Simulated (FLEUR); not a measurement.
# FeSb: cost and accuracy of the k mesh, part 2 of 3

Two starts of FeSb are run at each rung of the k mesh. Which rung is enough?

FLEUR MaX-R8.1; PBE; all-electron FLAPW, Dirac cores, scalar-relativistic bands.

So far, largest spin moment in the muffin-tin sphere (μB): step 2 (rung 1 (mesh 4×4×2), start ferro ++) 1.75; step 3 (antiferromagnetic, start moments [2.8, -2.8, 0.0, 0.0] μB) 0.878; step 4 (k-mesh 4×4×4) 1.49.

The database entry behind the starting cell differs from later determinations by our own check (0.1 to 0.3 % short, probably kX units), so it need not match the best structure at ambient conditions.

## (5) Rung 2 (mesh 4×4×4), start antiferro +-

inp.xml

```
<?xml version="1.0" encoding="UTF-8" standalone="no"?>
<fleurInput fleurInputVersion="0.39">
   <comment>
      FeSb
   </comment>
   <calculationSetup>
      <cutoffs Kmax="3.6" Gmax="10.8" GmaxXC="10.8" numbands="0"/>
      <scfLoop itmax="90" minDistance="0.00002" maxIterBroyd="15" imix="Anderson" alpha="0.05" precondParam="0.0" spinf="2.0" sdNocoIR="T"/>
      <coreElectrons ctail="T" frcor="F" kcrel="0" coretail_lmax="0"/>
      <xcFunctional name="pbe" relativisticCorrections="F"/>
      <magnetism jspins="2"/>
      <soc l_soc="F" theta="0.0" phi="0.0" spav="F"/>
      <expertModes spex="0" secvar="F"/>
      <geometryOptimization l_f="F" forcealpha="1.0" forcemix="BFGS" epsdisp="0.00001" epsforce="0.00001"/>
      <ldaU l_linMix="F" mixParam="0.05" spinf="1.0"/>
   </calculationSetup>
   <cell>
      <bzIntegration valenceElectrons="62.0" mode="hist" fermiSmearingEnergy="0.00183747">
         <kPointListSelection listName="default-1"/>
         <xi:include xmlns:xi="http://www.w3.org/2001/XInclude" href="kpts.xml"> </xi:include>
      </bzIntegration>
      <xi:include xmlns:xi="http://www.w3.org/2001/XInclude" href="sym.xml"> </xi:include>
      <bulkLattice scale="1.0">
         <bravaisMatrix>
            <row-1>    7.6722880659137935     0.0000000000000000     0.0000000000000000</row-1>
            <row-2>   -3.8361440329568968     6.6443963702294768     0.0000000000000000</row-2>
            <row-3>    0.0000000000000000     0.0000000000000000     9.6942950191980000</row-3>
         </bravaisMatrix>
      </bulkLattice>
   </cell>
   <atomSpecies>
      <species name="Iron (Fe) 2.800" element="Fe" atomicNumber="26">
         <mtSphere radius="2.36" gridPoints="781" logIncrement="0.016"/>
         <atomicCutoffs lmax="8" lnonsphr="6"/>
         <electronConfig flipSpins="F">
            <coreConfig>(1s1/2) (2s1/2) (2p1/2) (2p3/2)</coreConfig>
            <valenceConfig>(3s1/2) (3p1/2) (3p3/2) (4s1/2) (3d3/2) (3d5/2)</valenceConfig>
            <stateOccupation state="(3d3/2)" spinUp="1.4" spinDown="1.0"/>
            <stateOccupation state="(3d5/2)" spinUp="3.0" spinDown="0.6"/>
         </electronConfig>
         <energyParameters s="4" p="4" d="3" f="4"/>
         <lo type="SCLO" l="0" n="3" eDeriv="0"/>
         <lo type="SCLO" l="1" n="3" eDeriv="0"/>
      </species>
      <species name="Iron (Fe) -2.800" element="Fe" atomicNumber="26">
         <mtSphere radius="2.36" gridPoints="781" logIncrement="0.016"/>
         <atomicCutoffs lmax="8" lnonsphr="6"/>
         <electronConfig flipSpins="F">
            <coreConfig>(1s1/2) (2s1/2) (2p1/2) (2p3/2)</coreConfig>
            <valenceConfig>(3s1/2) (3p1/2) (3p3/2) (4s1/2) (3d3/2) (3d5/2)</valenceConfig>
            <stateOccupation state="(3d3/2)" spinUp="1.0" spinDown="1.4"/>
            <stateOccupation state="(3d5/2)" spinUp="0.6" spinDown="3.0"/>
         </electronConfig>
         <energyParameters s="4" p="4" d="3" f="4"/>
         <lo type="SCLO" l="0" n="3" eDeriv="0"/>
         <lo type="SCLO" l="1" n="3" eDeriv="0"/>
      </species>
      <species name="Antimony (Sb)" element="Sb" atomicNumber="51">
         <mtSphere radius="2.56" gridPoints="847" logIncrement="0.015"/>
         <atomicCutoffs lmax="10" lnonsphr="8"/>
         <electronConfig flipSpins="F">
            <coreConfig>(1s1/2) (2s1/2) (2p1/2) (2p3/2) (3s1/2) (3p1/2) (3p3/2) (4s1/2) (3d3/2) (3d5/2) (4p1/2) (4p3/2)</coreConfig>
            <valenceConfig>(5s1/2) (4d3/2) (4d5/2) (5p1/2) (5p3/2)</valenceConfig>
            <stateOccupation state="(5p1/2)" spinUp="0.500000" spinDown="0.500000"/>
            <stateOccupation state="(5p3/2)" spinUp="1.000000" spinDown="1.000000"/>
         </electronConfig>
         <energyParameters s="5" p="5" d="5" f="4"/>
         <lo type="SCLO" l="2" n="4" eDeriv="0"/>
      </species>
   </atomSpecies>
   <atomGroups>
      <atomGroup species="Iron (Fe) 2.800">
         <relPos label="                   1">.0000000000 .0000000000 .0000000000</relPos>
         <force calculate="T" relaxXYZ="TTT"/>
      </atomGroup>
      <atomGroup species="Iron (Fe) -2.800">
         <relPos label="                   2">.0000000000 .0000000000 1.000/2.000</relPos>
         <force calculate="T" relaxXYZ="TTT"/>
      </atomGroup>
      <atomGroup species="Antimony (Sb)">
         <relPos label="                   3">1.000/3.000 -1.000/3.000 1.000/4.000</relPos>
         <relPos label="                   4">-1.000/3.000 1.000/3.000 -1.000/4.000</relPos>
         <force calculate="T" relaxXYZ="TTT"/>
      </atomGroup>
   </atomGroups>
   <output dos="F" band="F" slice="F">
      <bandDOS minEnergy="-.5*Htr" maxEnergy="0.5*Htr" sigma="0.015" storeEVData="T"/>
      <plotting iplot="0" polar="F">
         <plot TwoD="T" vec1="  1.0  0.0  0.0" vec2="  0.0  1.0  0.0" vec3="  0.0  0.0  1.0" zero="  0.0  0.0  0.0" file="plot"/>
      </plotting>
      <moessbauerParams electricFieldGradient="F" isomerShift="F" coreHyperfine="F" valenceHyperfine="F"/>
   </output>
</fleurInput>
```

crystal.txt

```
FeSb
&input film=F cartesian=F /
4.06000000002  0.00000000000  0.00000000000
-2.03000000001  3.51606313938  0.00000000000
0.00000000000  0.00000000000  5.13000000000
1.8897261246
1.0 1.0 1.0

4
26 0.00000000000  0.00000000000  0.00000000000 : 2.800
26 0.00000000000  0.00000000000  0.50000000000 : -2.800
51 0.33333333333  0.66666666667  0.25000000000
51 0.66666666667  0.33333333333  0.75000000000

&kpt div1=4 div2=4 div3=4 gamma=T /
```

On the command line:

```console
> OMP_NUM_THREADS=1 inpgen -f crystal.txt > inpgen.log  # inp.xml is then edited as shown
> OMP_NUM_THREADS=1 mpirun -n 4 fleur_MPI > fleur.log
```

What it wrote:

```text
[banner, memory and clock lines left out]
Welcome to FLEUR        (www.flapw.de)
      MaX-Release 8.1          (www.max-centre.eu)

 ========== k-point set info ==========
 Selected k-point list: default-1
 k-point list type: mesh
 0 x 0 x 0
 Number of k points: 16

 [... set-up left out ...]
 Iteration:     1   Distance:      19.88026622 me/bohr^3
 Iteration:     2   Distance:      15.28059877 me/bohr^3
 Iteration:     3   Distance:      11.53947579 me/bohr^3
 Iteration:     4   Distance:      11.10376241 me/bohr^3
 Iteration:     5   Distance:       5.34894084 me/bohr^3
[...]
<sumOfEigenvalues value="    -9313.0114888067">
               <coreElectrons value="-9273.4965220403"/>
               <valenceElectrons value="-39.5149667664"/>
            </sumOfEigenvalues>
         [... left out ...]
            <freeEnergy value="-15512.8745007796"/>
            <extrapolationTo0K value="-15512.8735738404"/>
         </totalEnergy>
         <densityConvergence units="me/bohr^3">
            <chargeDensity spin="1" distance="0.0000062640"/>
            <chargeDensity spin="2" distance="0.0000060835"/>
            <overallChargeDensity distance="0.0000084853"/>
            <spinDensity distance="0.0000089718"/>
         </densityConvergence>
      </iteration>
```

Run time: 33 s. Hardware: 4 MPI ranks of AMD EPYC 9R45, shared host; peak memory 0.37 GiB; 2.2 min of CPU time.

Read from the output:

- free energy: -422126.8198 eV
- program's band gap on this mesh (in a metal only a level spacing): 0.02675 eV
- magnetization: 0 μB
- final state: antiferromagnetic
- largest moment: 1.090 μB

This start lies +150.6 meV a seeded atom from the first, a change of -12.0 meV since rung 1; its largest moment is 1.09 μB.

## (6) Rung 3 (mesh 6×6×6), start ferro ++

The k list default-1 (kpts.xml, not shown) is a Γ-centred 6×6×6 mesh.

inp.xml, as its differences from that of step 5:

```diff
@@ -44,15 +44,2 @@
       </species>
-      <species name="Iron (Fe) -2.800" element="Fe" atomicNumber="26">
-         <mtSphere radius="2.36" gridPoints="781" logIncrement="0.016"/>
-         <atomicCutoffs lmax="8" lnonsphr="6"/>
-         <electronConfig flipSpins="F">
-            <coreConfig>(1s1/2) (2s1/2) (2p1/2) (2p3/2)</coreConfig>
-            <valenceConfig>(3s1/2) (3p1/2) (3p3/2) (4s1/2) (3d3/2) (3d5/2)</valenceConfig>
-            <stateOccupation state="(3d3/2)" spinUp="1.0" spinDown="1.4"/>
-            <stateOccupation state="(3d5/2)" spinUp="0.6" spinDown="3.0"/>
-         </electronConfig>
-         <energyParameters s="4" p="4" d="3" f="4"/>
-         <lo type="SCLO" l="0" n="3" eDeriv="0"/>
-         <lo type="SCLO" l="1" n="3" eDeriv="0"/>
-      </species>
       <species name="Antimony (Sb)" element="Sb" atomicNumber="51">
@@ -73,5 +60,2 @@
          <relPos label="                   1">.0000000000 .0000000000 .0000000000</relPos>
-         <force calculate="T" relaxXYZ="TTT"/>
-      </atomGroup>
-      <atomGroup species="Iron (Fe) -2.800">
          <relPos label="                   2">.0000000000 .0000000000 1.000/2.000</relPos>
```

crystal.txt, as its differences from that of step 5:

```diff
@@ -10,3 +10,3 @@
 26 0.00000000000  0.00000000000  0.00000000000 : 2.800
-26 0.00000000000  0.00000000000  0.50000000000 : -2.800
+26 0.00000000000  0.00000000000  0.50000000000 : 2.800
 51 0.33333333333  0.66666666667  0.25000000000
@@ -14,2 +14,2 @@
 
-&kpt div1=4 div2=4 div3=4 gamma=T /
+&kpt div1=6 div2=6 div3=6 gamma=T /
```

What it wrote:

```text
[banner, memory and clock lines left out]
Welcome to FLEUR        (www.flapw.de)
      MaX-Release 8.1          (www.max-centre.eu)

 ========== k-point set info ==========
 Selected k-point list: default-1
 k-point list type: mesh
 6 x 6 x 6
 Number of k points: 28

 [... set-up left out ...]
 Iteration:     1   Distance:      18.08634906 me/bohr^3
 Iteration:     2   Distance:      13.48540897 me/bohr^3
 Iteration:     3   Distance:       8.82205789 me/bohr^3
 Iteration:     4   Distance:       6.45283002 me/bohr^3
 Iteration:     5   Distance:       4.05189993 me/bohr^3
[...]
<sumOfEigenvalues value="    -9313.0085360947">
               <coreElectrons value="-9273.4531368489"/>
               <valenceElectrons value="-39.5553992458"/>
            </sumOfEigenvalues>
         [... left out ...]
            <freeEnergy value="-15512.8860150124"/>
            <extrapolationTo0K value="-15512.8853006419"/>
         </totalEnergy>
         <densityConvergence units="me/bohr^3">
            <chargeDensity spin="1" distance="0.0000099866"/>
            <chargeDensity spin="2" distance="0.0000081829"/>
            <overallChargeDensity distance="0.0000115947"/>
            <spinDensity distance="0.0000141049"/>
         </densityConvergence>
      </iteration>
```

Elapsed: 24 s, on 4 MPI ranks; peak memory 0.3 GiB.

Numbers from this step:

* free energy: -422127.1331 eV
* program's band gap on this mesh (in a metal only a level spacing): 0.01581 eV
* magnetization: 2.847 μB
* final state: ferromagnetic, with opposed induced moments
* largest moment: 1.570 μB

The largest moment moves by +0.08 μB from rung 2, at 0.96 times its CPU time.

## (7) Rung 3 (mesh 6×6×6), start antiferro +-

inp.xml, as its differences from that of step 6:

```diff
@@ -44,2 +44,15 @@
       </species>
+      <species name="Iron (Fe) -2.800" element="Fe" atomicNumber="26">
+         <mtSphere radius="2.36" gridPoints="781" logIncrement="0.016"/>
+         <atomicCutoffs lmax="8" lnonsphr="6"/>
+         <electronConfig flipSpins="F">
+            <coreConfig>(1s1/2) (2s1/2) (2p1/2) (2p3/2)</coreConfig>
+            <valenceConfig>(3s1/2) (3p1/2) (3p3/2) (4s1/2) (3d3/2) (3d5/2)</valenceConfig>
+            <stateOccupation state="(3d3/2)" spinUp="1.0" spinDown="1.4"/>
+            <stateOccupation state="(3d5/2)" spinUp="0.6" spinDown="3.0"/>
+         </electronConfig>
+         <energyParameters s="4" p="4" d="3" f="4"/>
+         <lo type="SCLO" l="0" n="3" eDeriv="0"/>
+         <lo type="SCLO" l="1" n="3" eDeriv="0"/>
+      </species>
       <species name="Antimony (Sb)" element="Sb" atomicNumber="51">
@@ -60,2 +73,5 @@
          <relPos label="                   1">.0000000000 .0000000000 .0000000000</relPos>
+         <force calculate="T" relaxXYZ="TTT"/>
+      </atomGroup>
+      <atomGroup species="Iron (Fe) -2.800">
          <relPos label="                   2">.0000000000 .0000000000 1.000/2.000</relPos>
```

crystal.txt, as its differences from that of step 6:

```diff
@@ -10,3 +10,3 @@
 26 0.00000000000  0.00000000000  0.00000000000 : 2.800
-26 0.00000000000  0.00000000000  0.50000000000 : 2.800
+26 0.00000000000  0.00000000000  0.50000000000 : -2.800
 51 0.33333333333  0.66666666667  0.25000000000
```

What it wrote:

```text
[banner, memory and clock lines left out]
Welcome to FLEUR        (www.flapw.de)
      MaX-Release 8.1          (www.max-centre.eu)

 ========== k-point set info ==========
 Selected k-point list: default-1
 k-point list type: mesh
 0 x 0 x 0
 Number of k points: 36

 [... set-up left out ...]
 Iteration:     1   Distance:      19.29916272 me/bohr^3
 Iteration:     2   Distance:      15.35354361 me/bohr^3
 Iteration:     3   Distance:      10.98642662 me/bohr^3
 Iteration:     4   Distance:       8.33277677 me/bohr^3
 Iteration:     5   Distance:       5.61152234 me/bohr^3
[...]
<sumOfEigenvalues value="    -9312.9694926051">
               <coreElectrons value="-9273.4488139747"/>
               <valenceElectrons value="-39.5206786304"/>
            </sumOfEigenvalues>
         [... left out ...]
            <freeEnergy value="-15512.8740167298"/>
            <extrapolationTo0K value="-15512.8730281982"/>
         </totalEnergy>
         <densityConvergence units="me/bohr^3">
            <chargeDensity spin="1" distance="0.0000071958"/>
            <chargeDensity spin="2" distance="0.0000071862"/>
            <overallChargeDensity distance="0.0000088591"/>
            <spinDensity distance="0.0000113295"/>
         </densityConvergence>
      </iteration>
```

The job ended after 51 s (4 MPI ranks; peak memory 0.38 GiB).

Numbers from this step:

- free energy: -422126.8067 eV
- program's band gap on this mesh (in a metal only a level spacing): 2.58e-8 eV
- magnetization: 0 μB
- final state: antiferromagnetic
- largest moment: 1.249 μB

This start lies +163.2 meV a seeded atom from the first, a change of +12.7 meV since rung 2; its largest moment is 1.25 μB.

## (8) Rung 4 (mesh 8×8×8), start ferro ++

The k list default-1 (kpts.xml, not shown) is a Γ-centred 8×8×8 mesh.

inp.xml, as its differences from that of step 7:

```diff
@@ -44,15 +44,2 @@
       </species>
-      <species name="Iron (Fe) -2.800" element="Fe" atomicNumber="26">
-         <mtSphere radius="2.36" gridPoints="781" logIncrement="0.016"/>
-         <atomicCutoffs lmax="8" lnonsphr="6"/>
-         <electronConfig flipSpins="F">
-            <coreConfig>(1s1/2) (2s1/2) (2p1/2) (2p3/2)</coreConfig>
-            <valenceConfig>(3s1/2) (3p1/2) (3p3/2) (4s1/2) (3d3/2) (3d5/2)</valenceConfig>
-            <stateOccupation state="(3d3/2)" spinUp="1.0" spinDown="1.4"/>
-            <stateOccupation state="(3d5/2)" spinUp="0.6" spinDown="3.0"/>
-         </electronConfig>
-         <energyParameters s="4" p="4" d="3" f="4"/>
-         <lo type="SCLO" l="0" n="3" eDeriv="0"/>
-         <lo type="SCLO" l="1" n="3" eDeriv="0"/>
-      </species>
       <species name="Antimony (Sb)" element="Sb" atomicNumber="51">
@@ -73,5 +60,2 @@
          <relPos label="                   1">.0000000000 .0000000000 .0000000000</relPos>
-         <force calculate="T" relaxXYZ="TTT"/>
-      </atomGroup>
-      <atomGroup species="Iron (Fe) -2.800">
          <relPos label="                   2">.0000000000 .0000000000 1.000/2.000</relPos>
```

crystal.txt, as its differences from that of step 7:

```diff
@@ -10,3 +10,3 @@
 26 0.00000000000  0.00000000000  0.00000000000 : 2.800
-26 0.00000000000  0.00000000000  0.50000000000 : -2.800
+26 0.00000000000  0.00000000000  0.50000000000 : 2.800
 51 0.33333333333  0.66666666667  0.25000000000
@@ -14,2 +14,2 @@
 
-&kpt div1=6 div2=6 div3=6 gamma=T /
+&kpt div1=8 div2=8 div3=8 gamma=T /
```

What it wrote:

```text
[banner, memory and clock lines left out]
Welcome to FLEUR        (www.flapw.de)
      MaX-Release 8.1          (www.max-centre.eu)

 ========== k-point set info ==========
 Selected k-point list: default-1
 k-point list type: mesh
 0 x 0 x 0
 Number of k points: 52

 [... set-up left out ...]
 Iteration:     1   Distance:      17.63712181 me/bohr^3
 Iteration:     2   Distance:      13.03478042 me/bohr^3
 Iteration:     3   Distance:       9.36492221 me/bohr^3
 Iteration:     4   Distance:      10.97324648 me/bohr^3
 Iteration:     5   Distance:       5.07578836 me/bohr^3
[...]
<sumOfEigenvalues value="    -9313.0056268216">
               <coreElectrons value="-9273.4427676379"/>
               <valenceElectrons value="-39.5628591838"/>
            </sumOfEigenvalues>
         [... left out ...]
            <freeEnergy value="-15512.8858754683"/>
            <extrapolationTo0K value="-15512.8851492172"/>
         </totalEnergy>
         <densityConvergence units="me/bohr^3">
            <chargeDensity spin="1" distance="0.0000043019"/>
            <chargeDensity spin="2" distance="0.0000049220"/>
            <overallChargeDensity distance="0.0000048980"/>
            <spinDensity distance="0.0000078405"/>
         </densityConvergence>
      </iteration>
```

It took 39 s on 4 MPI ranks; peak memory 0.31 GiB; 2.6 min of CPU time.

This step gave:

```
free energy                                                       : -422127.1293 eV
program's band gap on this mesh (in a metal only a level spacing) : 0.006194 eV
magnetization                                                     : 2.958 μB
final state                                                       : ferromagnetic, with opposed induced moments
largest moment                                                    : 1.617 μB
```

The largest moment moves by +0.05 μB from rung 3, at 1.6 times its CPU time.

## (9) Rung 4 (mesh 8×8×8), start antiferro +-

inp.xml, as its differences from that of step 8:

```diff
@@ -44,2 +44,15 @@
       </species>
+      <species name="Iron (Fe) -2.800" element="Fe" atomicNumber="26">
+         <mtSphere radius="2.36" gridPoints="781" logIncrement="0.016"/>
+         <atomicCutoffs lmax="8" lnonsphr="6"/>
+         <electronConfig flipSpins="F">
+            <coreConfig>(1s1/2) (2s1/2) (2p1/2) (2p3/2)</coreConfig>
+            <valenceConfig>(3s1/2) (3p1/2) (3p3/2) (4s1/2) (3d3/2) (3d5/2)</valenceConfig>
+            <stateOccupation state="(3d3/2)" spinUp="1.0" spinDown="1.4"/>
+            <stateOccupation state="(3d5/2)" spinUp="0.6" spinDown="3.0"/>
+         </electronConfig>
+         <energyParameters s="4" p="4" d="3" f="4"/>
+         <lo type="SCLO" l="0" n="3" eDeriv="0"/>
+         <lo type="SCLO" l="1" n="3" eDeriv="0"/>
+      </species>
       <species name="Antimony (Sb)" element="Sb" atomicNumber="51">
@@ -60,2 +73,5 @@
          <relPos label="                   1">.0000000000 .0000000000 .0000000000</relPos>
+         <force calculate="T" relaxXYZ="TTT"/>
+      </atomGroup>
+      <atomGroup species="Iron (Fe) -2.800">
          <relPos label="                   2">.0000000000 .0000000000 1.000/2.000</relPos>
```

crystal.txt, as its differences from that of step 8:

```diff
@@ -10,3 +10,3 @@
 26 0.00000000000  0.00000000000  0.00000000000 : 2.800
-26 0.00000000000  0.00000000000  0.50000000000 : 2.800
+26 0.00000000000  0.00000000000  0.50000000000 : -2.800
 51 0.33333333333  0.66666666667  0.25000000000
```

What it wrote:

```text
[banner, memory and clock lines left out]
Welcome to FLEUR        (www.flapw.de)
      MaX-Release 8.1          (www.max-centre.eu)

 ========== k-point set info ==========
 Selected k-point list: default-1
 k-point list type: mesh
 0 x 0 x 0
 Number of k points: 68

 [... set-up left out ...]
 Iteration:     1   Distance:      19.24572201 me/bohr^3
 Iteration:     2   Distance:      15.21299057 me/bohr^3
 Iteration:     3   Distance:      11.03981029 me/bohr^3
 Iteration:     4   Distance:       9.38251529 me/bohr^3
 Iteration:     5   Distance:       5.54834691 me/bohr^3
[...]
<sumOfEigenvalues value="    -9312.9699834583">
               <coreElectrons value="-9273.4480512446"/>
               <valenceElectrons value="-39.5219322138"/>
            </sumOfEigenvalues>
         [... left out ...]
            <freeEnergy value="-15512.8740486024"/>
            <extrapolationTo0K value="-15512.8731062471"/>
         </totalEnergy>
         <densityConvergence units="me/bohr^3">
            <chargeDensity spin="1" distance="0.0000095048"/>
            <chargeDensity spin="2" distance="0.0000094088"/>
            <overallChargeDensity distance="0.0000120998"/>
            <spinDensity distance="0.0000145372"/>
         </densityConvergence>
      </iteration>
```

Elapsed: 79 s, on 4 MPI ranks; peak memory 0.39 GiB.

Numbers from this step:

| Quantity | Value |
| --- | --- |
| free energy | -422126.8075 eV |
| program's band gap on this mesh (in a metal only a level spacing) | 0.007935 eV |
| magnetization | 0 μB |
| final state | antiferromagnetic |
| largest moment | 1.262 μB |

This start lies +160.9 meV a seeded atom from the first, a change of -2.3 meV since rung 3; its largest moment is 1.26 μB.

[end of part 2 of 3]

[Logs and program files are shortened in this print: banners, set-up blocks, solver, clock and traceback lines can be left out without a mark of their own.]

[Logs are printed without paths, hosts, clocks, repeated set-up lines and the standing remarks that a program may print on its own settings, such as how far it seeks lower states.]

[Hosts, paths, dates, database ids (printed as entryN), source tags and the programs' standing remarks are cut or masked in the printed files.]

[Where a cell is said to come from a database of computed structures, the database is the Materials Project.]
